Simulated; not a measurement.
# EuNiGe3: easy axis and its convergence

Spin–orbit coupling ties the moments of EuNiGe3 to the lattice. Along which direction, and how strongly?

Method: LDA with U = 6 eV on Eu f; plane-wave spin-polarised DFT, collinear, default PAW files, self-consistent single point.

## (1) The structure

The structure is tetragonal, space group I4mm (No. 107). The conventional cell has a = 4.332 Å, b = 4.332 Å, c = 9.813 Å, α = 90.00°, β = 90.00°, γ = 90.00°. Nearest to Eu lie 12 Ge at 3.17 to 3.30 Å and 5 Ni at 3.38 to 3.42 Å. Nearest to Ni lie 5 Ge at 2.33 to 2.37 Å and 5 Eu at 3.38 to 3.42 Å. Nearest to Ge lie 2 Ni at 2.37 Å and 6 Ge at 2.70 to 3.06 Å and 4 Eu at 3.24 to 3.30 Å. Nearest to Ge lie 1 Ni at 2.33 Å and 4 Ge at 2.70 Å and 4 Eu at 3.17 Å. Farther neighbours are not listed.

## (2) The magnetic state

The anisotropy is taken about the ferromagnetic state from the start «ferro ++», the lowest with moments of 1 typed order that finished (3 did not); other orders were not tried. Wavevectors q are in fractions of the reciprocal vectors of the smallest cell of the crystal, not of the conventional one.

File input.yaml:

```yaml
crystal:
  lattice:
    - [-2.16576158, 2.16576158, 4.90647987]
    - [2.16576158, -2.16576158, 4.90647987]
    - [2.16576158, 2.16576158, -4.90647987]
  atoms:
    - { symbol: Eu, position: [0.00163299, 0.00163299, 0.0], spin: 7.0 }
    - { symbol: Ni, position: [0.34593768, 0.34593768, 0.0], spin: 1.0 }
    - { symbol: Ge, position: [0.24737291, 0.74737291, 0.5] }
    - { symbol: Ge, position: [0.74737291, 0.24737291, 0.5] }
    - { symbol: Ge, position: [0.58318451, 0.58318451, 0.0] }
magnetization:
  spin_polarized: true
kpoints:
  mp_grid: { grid: [12, 12, 12] }
hamiltonian:
  xc: lda
  hubbard: { sites: [{ species: Eu, l: f, u_eff: 6.0 }] }
scf:
  occupations: { method: fermi_dirac, width: 0.15 }
checkpoint:
  write: ground.run
  compress: false
  write_wavefunctions: false
  write_every: 100000
output:
  write_density: true
  write_potential: true
  elf: true
  volumetric_format: npy
```

Launch:

```console
> dft run input.yaml --threads 4 --pin off --max-ram 8192MiB --backend cpu --events-out ev --progress --plain --runs-dir out
```

Numbers of over 12 decimals in the logs are rounded to 6 here.

Log:

```text
Eu: projections on atomic orbitals take those of the free atom [Kr 4d10] 4f7 5s2 5p6 5d0 6s2, of charge +0.00 (hamiltonian.pseudopotentials.projection_atoms); the dataset's partial waves leave at most 1.0e-3 of an orbital's norm unspanned inside its sphere
Ni: projections on atomic orbitals take those of the free atom [Ne] 3s2 3p6 3d8 4s2, of charge +0.00 (hamiltonian.pseudopotentials.projection_atoms); the dataset's partial waves leave at most 1.6e-6 of an orbital's norm unspanned inside its sphere
Ge: projections on atomic orbitals take those of the free atom [Ar] 3d10 4s2 4p2, of charge +0.00 (hamiltonian.pseudopotentials.projection_atoms); the dataset's partial waves leave at most 1.2e-6 of an orbital's norm unspanned inside its sphere
band count auto-derived: 52 (N_el = 77.0; filled up to band 39; 51 by the electrons, moments and atoms)
Engine: dft, aarch64-unknown-linux-gnu
Pseudopotentials: kind: paw
Pseudopotential: Eu, paw, valence charge 17, recommended cutoff 420 eV (normal), Eu.paw
Pseudopotential: Ni, paw, valence charge 18, recommended cutoff 420 eV (normal), Ni.paw
Pseudopotential: Ge, paw, valence charge 14, recommended cutoff 420 eV (normal), Ge.paw
Functional definition: SPW92
  exchange = slater_x
  correlation = pw_c
Crystal: 5 atoms, lattice volume = 92.056 Å³
Basis set: ecut = 420 eV, 1761 PW (Γ)
Bands: 52, of which v1, the nominal top of the filled ones, is band 39 counted from 1 (38 counted from 0)
Symmetry: 8 space group operations
Space group: I4mm (ITA 107), of the structure as read, at distance tolerance 4.5e-5 Å
Magnetic group: BNS 107.227 (UNI 887), of the structure as read, at distance tolerance 4.5e-5 Å
k-points: 163 of 1728 (time reversal used)
Non-local potential: Eu, projectors of the file, l = 0: 3, l = 1: 2, l = 2: 2, l = 3: 3
Non-local potential: Ni, projectors of the file, l = 0: 3, l = 1: 2, l = 2: 3, l = 3: 1
Non-local potential: Ge, projectors of the file, l = 0: 2, l = 1: 2, l = 2: 3, l = 3: 1
PAW form: soft (Blöchl's): semilocal exchange-correlation on the pseudo side does not see the compensation charge
PAW frozen core: Eu, regenerated for the run's functional, and the local potential with it (the file was generated under x = pbe(κ = 0.804, μ = 0.219515), c = pbe(β = 0.066725))
PAW frozen core: Ni, regenerated for the run's functional, and the local potential with it (the file was generated under x = pbe(κ = 0.804, μ = 0.219515), c = pbe(β = 0.066725))
PAW frozen core: Ge, regenerated for the run's functional, and the local potential with it (the file was generated under x = pbe(κ = 0.804, μ = 0.219515), c = pbe(β = 0.066725))
PAW one-centre angular grid: Eu, 590 points (default); XC on 64 Gauss nodes
PAW one-centre angular grid: Ni, 590 points (default); XC on 64 Gauss nodes
PAW one-centre angular grid: Ge, 590 points (default); XC on 64 Gauss nodes
Initial density: superposition of atomic densities (chi_scale 0.1, normalization cell)
Starting moments: Σ|m| = 1 μB on 1 of 5 sites
Initial wavefunctions: pseudopotential atomic-orbital guess
Functional: x = slater, c = lda
SCF iter   1: F=—  HF=-26988.514695 eV  |F-HF|=—  |Δ(HF+E_count)|=         —  Δρ=9.02e-2 (↑3.66e-2 ↓9.02e-2)  dr2=1.07e1  dr2_m=1.77e0  M=6.919 μB ∫|m|=7.100 μB  β_m=0.30  ethr=3.10e-3  ⟨swp⟩=6.0  Hψ=57834  notcnv=0  defer=126
preconditioner: auto → Kerker (q_TF=auto, 2.648 Å⁻¹)  [metal: Δε(μ)=0.004 eV  Ē_g=18.750 eV  σ=0.150 eV  W_gap=0.01  n_scr=32 (ndim 8)  ℏωp=31.7 eV  f_vac=0.000  D(μ)=1.41/eV (n_scr^D=10)]
spin=Collinear: Kerker preconditioning applied to the charge; magnetization (m = ρ↑ − ρ↓) channel mixes plain (no charge-response kernel on spin).
SCF iter   2: F=—  HF=-26988.294907 eV  |F-HF|=—  |Δ(HF+E_count)|=   2.20e-1  Δρ=5.36e-2 (↑5.36e-2 ↓2.23e-2)  dr2=1.78e0  dr2_m=7.19e-1  M=7.022 μB ∫|m|=7.229 μB  β_m=0.32  ethr=3.10e-3  ⟨swp⟩=2.5  Hψ=38382  notcnv=0
[...]
preconditioner: auto → Kerker (q_TF=auto, 2.648 Å⁻¹)  [metal: Δε(μ)=0.006 eV  Ē_g=19.371 eV  σ=0.150 eV  W_gap=0.01  n_scr=32 (ndim 8)  ℏωp=31.7 eV  f_vac=0.000  D(μ)=1.71/eV (n_scr^D=10)]
spin=Collinear: Kerker preconditioning applied to the charge; magnetization (m = ρ↑ − ρ↓) channel mixes plain (no charge-response kernel on spin).
SCF iter   2: F=—  HF=-26988.870788 eV  |F-HF|=—  |Δ(HF+E_count)|=         —  Δρ=1.21e-3 (↑1.21e-3 ↓1.08e-3)  dr2=4.18e-3  dr2_m=3.01e-5  M=6.965 μB ∫|m|=7.144 μB  β_m=0.30  ethr=3.55e-8  ⟨swp⟩=3.1  Hψ=36931  notcnv=0
Mixer restart at iter 2: flushing history
SCF iter   3: F=—  HF=-26988.870650 eV  |F-HF|=—  |Δ(HF+E_count)|=   1.38e-4  Δρ=9.98e-4 (↑9.98e-4 ↓9.61e-4)  dr2=2.30e-3  dr2_m=1.19e-6  M=6.965 μB ∫|m|=7.142 μB  β_m=0.24  ethr=3.55e-8  ⟨swp⟩=3.0  Hψ=34380  notcnv=0
SCF iter   4: F=—  HF=-26988.870432 eV  |F-HF|=—  |Δ(HF+E_count)|=   2.18e-4  Δρ=1.48e-4 (↑1.48e-4 ↓8.79e-5)  dr2=1.21e-4  dr2_m=1.39e-6  M=6.965 μB ∫|m|=7.142 μB  β_m=0.32  ethr=3.55e-8  ⟨swp⟩=3.0  Hψ=31767  notcnv=0
SCF iter   5: F=—  HF=-26988.870412 eV  |F-HF|=—  |Δ(HF+E_count)|=   2.01e-5  Δρ=5.38e-5 (↑4.88e-5 ↓5.38e-5)  dr2=3.12e-5  dr2_m=6.47e-8  M=6.964 μB ∫|m|=7.142 μB  β_m=0.60  ethr=3.55e-8  ⟨swp⟩=2.0  Hψ=28120  notcnv=0
SCF iter   6: F=—  HF=-26988.870403 eV  |F-HF|=—  |Δ(HF+E_count)|=   8.69e-6  Δρ=6.77e-5 (↑6.77e-5 ↓5.96e-5)  dr2=1.09e-5  dr2_m=1.46e-7  M=6.964 μB ∫|m|=7.142 μB  β_m=0.80  ethr=3.55e-8  ⟨swp⟩=2.0  Hψ=22861  notcnv=0
SCF iter   7: F=—  HF=-26988.870403 eV  |F-HF|=—  |Δ(HF+E_count)|=   1.77e-7  Δρ=2.53e-5 (↑2.53e-5 ↓2.20e-5)  dr2=1.66e-6  dr2_m=2.47e-8  M=6.964 μB ∫|m|=7.142 μB  β_m=0.90  ethr=1.41e-8  ⟨swp⟩=2.0  Hψ=21060  notcnv=0
SCF iter   8: F=—  HF=-26988.870404 eV  |F-HF|=—  |Δ(HF+E_count)|=   1.46e-7  Δρ=2.46e-5 (↑2.46e-5 ↓2.38e-5)  dr2=1.68e-6  dr2_m=6.43e-10  M=6.964 μB ∫|m|=7.142 μB  β_m=0.81  ethr=2.15e-9  ⟨swp⟩=1.7  Hψ=18507  notcnv=0
SCF iter   9: F=—  HF=-26988.870403 eV  |F-HF|=—  |Δ(HF+E_count)|=   1.40e-7  Δρ=2.77e-6 (↑2.77e-6 ↓2.64e-6)  dr2=2.33e-8  dr2_m=3.69e-11  M=6.964 μB ∫|m|=7.141 μB  β_m=0.68  ethr=2.15e-9  ⟨swp⟩=1.4  Hψ=17136  notcnv=0
SCF iter  10: F=-26988.870403 eV  HF=-26988.870403 eV  |F-HF|=4.72e-9  |Δ(HF+E_count)|=   5.57e-9  Δρ=1.61e-6 (↑1.61e-6 ↓1.48e-6)  dr2=6.71e-9  dr2_m=7.85e-12  M=6.964 μB ∫|m|=7.141 μB  ethr=3.03e-11  ⟨swp⟩=1.9  Hψ=51428  notcnv=0
SCF 1 converged in 10 iterations: F = -26988.870403 eV  dr2 = 6.71e-9
[...]
SCF converged after 21 iterations (11 of them in the search for the orbital order of the open f shells)
Magnetization: 6.9639 μB (41.9819 up, 35.0181 down)
Absolute magnetization: 7.1406 μB (∫|ρ↑−ρ↓|, with the PAW one-centre terms)
Spin contamination: 0.1475 ħ² per cell (⟨S²⟩ above its minimum at these occupations)
Per-site moments (μB) at R_I (Å): [(6.874056, 1.305839), (-0.028136, 0.960339), (-0.011187, 0.978419), (-0.011187, 0.978419), (-0.00957715, 0.960339)]
Free energy (F): -26988.870403 eV
Harris-Foulkes:  -26988.870403 eV  (|F-HF|=4.72e-9)
Internal energy: -26988.744384 eV  (E = F + TS)
E sigma→0 (E₀):  -26988.807394 eV
Entropy (-TS):   -0.126020 eV (-25.204 meV/atom)
Fermi energy:    12.886393 eV
--- Per-component energies (eV) ---
  E_band       = -625.471139
  E_kinetic    = 976.231170
  E_local      = -12615.807186  (includes V_loc(G=0)·N_el)
  E_nonlocal   = 2384.494325
  E_hartree    = 5432.659092
  E_xc         = -489.187926
  E_vxc        = -511.617636  (∫ρ·V_xc dr)
  E_hubbard    = 0.226249  (on-site DFT+U / exact-exchange correction)
  E_vhub       = -20.417142  (the Hubbard potential's part of the band-sum identity)
  E_paw        = -13576.383715  (= ΣΔE_a)
  E_vpaw       = -1703.669374  (= ΣTr[D̂ρ^β])
  E_aug_tail   = 0.001311  (compensation charges beyond the density's cutoff)
  E_ewald      = -9108.271691
  E_core_change = 7.293988  (= ΣΔE_core)
  E_smearing   = -0.126020  (= −TS)
  E_closure    = 0.000000  (closes the sum)
  Σ components = -26988.870403   (vs F -26988.870403, Δ=0.00e0)
--- Band table (eV; the first three rows and the last of 326) ---
  k-point 0 ↑: bands = [... 35 lower, 10.9724, 11.0760, 11.1557, 11.2065, 11.3937, 11.3937, 13.1029, 13.4396, ... 9 higher]
  k-point 1 ↑: bands = [... 35 lower, 10.9716, 11.0325, 11.1588, 11.1733, 11.4800, 11.5453, 12.5752, 12.6738, ... 9 higher]
  k-point 2 ↑: bands = [... 35 lower, 10.9672, 11.0208, 11.1469, 11.1995, 11.5333, 11.6701, 11.7045, 12.6240, ... 9 higher]
  k-point 162 ↓: bands = [... 35 lower, 14.6708, 14.6708, 15.1204, 15.5816, 16.0498, 16.0498, 16.1766, 17.0886, ... 9 higher]
Occupation matrices written to <dir>
```

It took 4.5 min on 4 threads of Arm Neoverse N1, shared host; peak memory 1.6 GiB; 17 min of CPU time.

Site moment by atom:

| atom | site moment (μB) |
| --- | --- |
| Eu1 | 6.87 |
| Ni2 | -0.03 |
| Ge3 | -0.01 |
| Ge4 | -0.01 |
| Ge5 | -0.01 |

## (3) Anisotropy on a 12×12×12 mesh

Without spin–orbit coupling the computed energy does not depend on the moments' direction. This run adds it in second variation and turns the moments along several directions.

File input.yaml:

```yaml
crystal:
  lattice:
    - [-2.16576158, 2.16576158, 4.90647987]
    - [2.16576158, -2.16576158, 4.90647987]
    - [2.16576158, 2.16576158, -4.90647987]
  atoms:
    - { symbol: Eu, position: [0.00163299, 0.00163299, 0.0], spin: 6.9 }
    - { symbol: Ni, position: [0.34593768, 0.34593768, 0.0] }
    - { symbol: Ge, position: [0.24737291, 0.74737291, 0.5] }
    - { symbol: Ge, position: [0.74737291, 0.24737291, 0.5] }
    - { symbol: Ge, position: [0.58318451, 0.58318451, 0.0] }
magnetization:
  spin_polarized: true
kpoints:
  mp_grid: { grid: [12, 12, 12] }
hamiltonian:
  xc: lda
  hubbard: { sites: [{ species: Eu, l: f, u_eff: 6.0 }] }
scf:
  occupations: { method: fermi_dirac, width: 0.15 }
  lower_state_search: "off"
output:
  eigenstates:
    nscf_kmesh: { grid: [12, 12, 12] }
    top_band: c117
    magnetocrystalline_anisotropy: {}
checkpoint:
  read: ground.run
```

Log:

```text
Warning: checkpoint.read: spin seed differs: saved …, current …; the loaded state replaces the seed-built initial guess (but the starting_ns of a DFT+U solve that opens without the state's occupation matrices), so the run may converge into the producing seed's basin, or, where the symmetry group that follows from this deck's starting moments and starting_ns does not hold the saved magnetisation, lose that magnetisation at its first build. Where atoms have moved since the state was saved, this difference can also decide whether moments are moved with them. A self-consistent run of this deck without the state starts from its starting moments and, under a DFT+U term, its starting_ns
[...]
Crystal: 5 atoms, lattice volume = 92.056 Å³
Basis set: ecut = 420 eV, 1761 PW (Γ)
Bands: 52, of which v1, the nominal top of the filled ones, is band 39 counted from 1 (38 counted from 0)
Symmetry: 8 space group operations
[...]
k-points: 163 of 1728 (time reversal used)
[...]
Stability of the state it starts from, as read at its close in the collinear treatment: not read negative (Ritz values of 1 − χ₀K, real part plus size of imaginary part, from 1.1 to 1.2, by its mixing steps under the symmetry group of the SCF that read it); its run was given moments
[...]
SCF iter   1: F=—  HF=-26988.870404 eV  |F-HF|=—  |Δ(HF+E_count)|=         —  Δρ=1.95e-6 (↑1.72e-6 ↓1.95e-6)  dr2=8.03e-9  dr2_m=2.40e-11  M=6.964 μB ∫|m|=7.141 μB  β_m=0.30  ethr=1.26e-7  ⟨swp⟩=3.5  Hψ=110109  notcnv=0
eigensolver tolerance schedule: the retry pair's looser diagonalisation over-reported the residual by 12035.30 of it (diagonalisation noise at 0.95 of the residual, at the tolerance the schedule requests for it); recorded, not acted on — ethr = c·dr2/N_el stays at c = 1.0e-1
[...]
SCF iter   2: F=-26988.870403 eV  HF=-26988.870403 eV  |F-HF|=6.74e-9  |Δ(HF+E_count)|=   1.15e-7  Δρ=1.49e-6 (↑1.46e-6 ↓1.49e-6)  dr2=6.06e-9  dr2_m=3.18e-11  M=6.964 μB ∫|m|=7.141 μB  ethr=1.04e-11  ⟨swp⟩=8.1  Hψ=72627  notcnv=0
SCF 1 converged in 2 iterations: F = -26988.870403 eV  dr2 = 6.06e-9
[...]
NSCF: frozen V_eff on 163 k-points
Magnetocrystalline anisotropy: 0 of 163 k-points coupled
Magnetocrystalline anisotropy: 43 of 163 k-points coupled
[...]
Magnetocrystalline anisotropy: 163 of 163 k-points coupled
WARN: output.eigenstates.magnetocrystalline_anisotropy: its error can be most of it. The directions' energies differ by 1.98e-5 eV, and taking the induced magnetisation to first order in the spin–orbit coupling leaves an estimated error of 1.68e-4 eV. Compare self-consistent runs with magnetization.spin_orbit
SCF converged after 2 iterations
Magnetization: 6.9639 μB (41.9820 up, 35.0180 down)
Absolute magnetization: 7.1406 μB (∫|ρ↑−ρ↓|, with the PAW one-centre terms)
[...]
Per-site moments (μB) at R_I (Å): [(6.874058, 1.305839), (-0.028137, 0.960339), (-0.011187, 0.978419), (-0.011187, 0.978419), (-0.00957706, 0.960339)]
Free energy (F): -26988.870403 eV
[...]
Internal energy: -26988.744383 eV  (E = F + TS)
E sigma→0 (E₀):  -26988.807393 eV
Entropy (-TS):   -0.126020 eV (-25.204 meV/atom)
Fermi energy:    12.886407 eV
[...]
--- Band table (eV; the first three rows and the last of 326) ---
  k-point 0 ↑: bands = [... 35 lower, 10.9724, 11.0760, 11.1557, 11.2065, 11.3937, 11.3937, 13.1030, 13.4396, ... 9 higher]
  k-point 1 ↑: bands = [... 35 lower, 10.9716, 11.0325, 11.1588, 11.1733, 11.4800, 11.5454, 12.5752, 12.6738, ... 9 higher]
  k-point 2 ↑: bands = [... 35 lower, 10.9671, 11.0208, 11.1469, 11.1995, 11.5333, 11.6701, 11.7045, 12.6240, ... 9 higher]
  k-point 162 ↓: bands = [... 35 lower, 14.6708, 14.6708, 15.1204, 15.5816, 16.0498, 16.0498, 16.1766, 17.0886, ... 9 higher]
Occupation matrices written to <dir>
```

Run time: 9.2 min. Hardware: 4 threads; peak memory 2.9 GiB.

Read from the output:

- free energy: -26988.8704 eV
- magnetization: 6.964 μB
- symmetry operations: 8
- final state: ferromagnetic
- electrons in the Hubbard shells: 6.957 electrons
- kernel scale: 1.003
- Goldstone residual: 0.005627
- uniaxial constants K1, K2: -0.02312, 0.007891 meV
- K1, K2 by tetrahedra: -0.03355, -0.003794 meV

(Continued in part 2 of 2.)

[Logs and program files are shortened in this print: banners, set-up blocks, solver, clock and traceback lines can be left out without a mark of their own.]

[Logs are printed without paths, hosts, clocks, repeated set-up lines and the standing remarks that a program may print on its own settings, such as how far it seeks lower states.]

[Hosts, paths, dates, database ids (printed as entryN), source tags and the programs' standing remarks are cut or masked in the printed files.]

[Where a cell is said to come from a database of computed structures, the database is the Materials Project.]
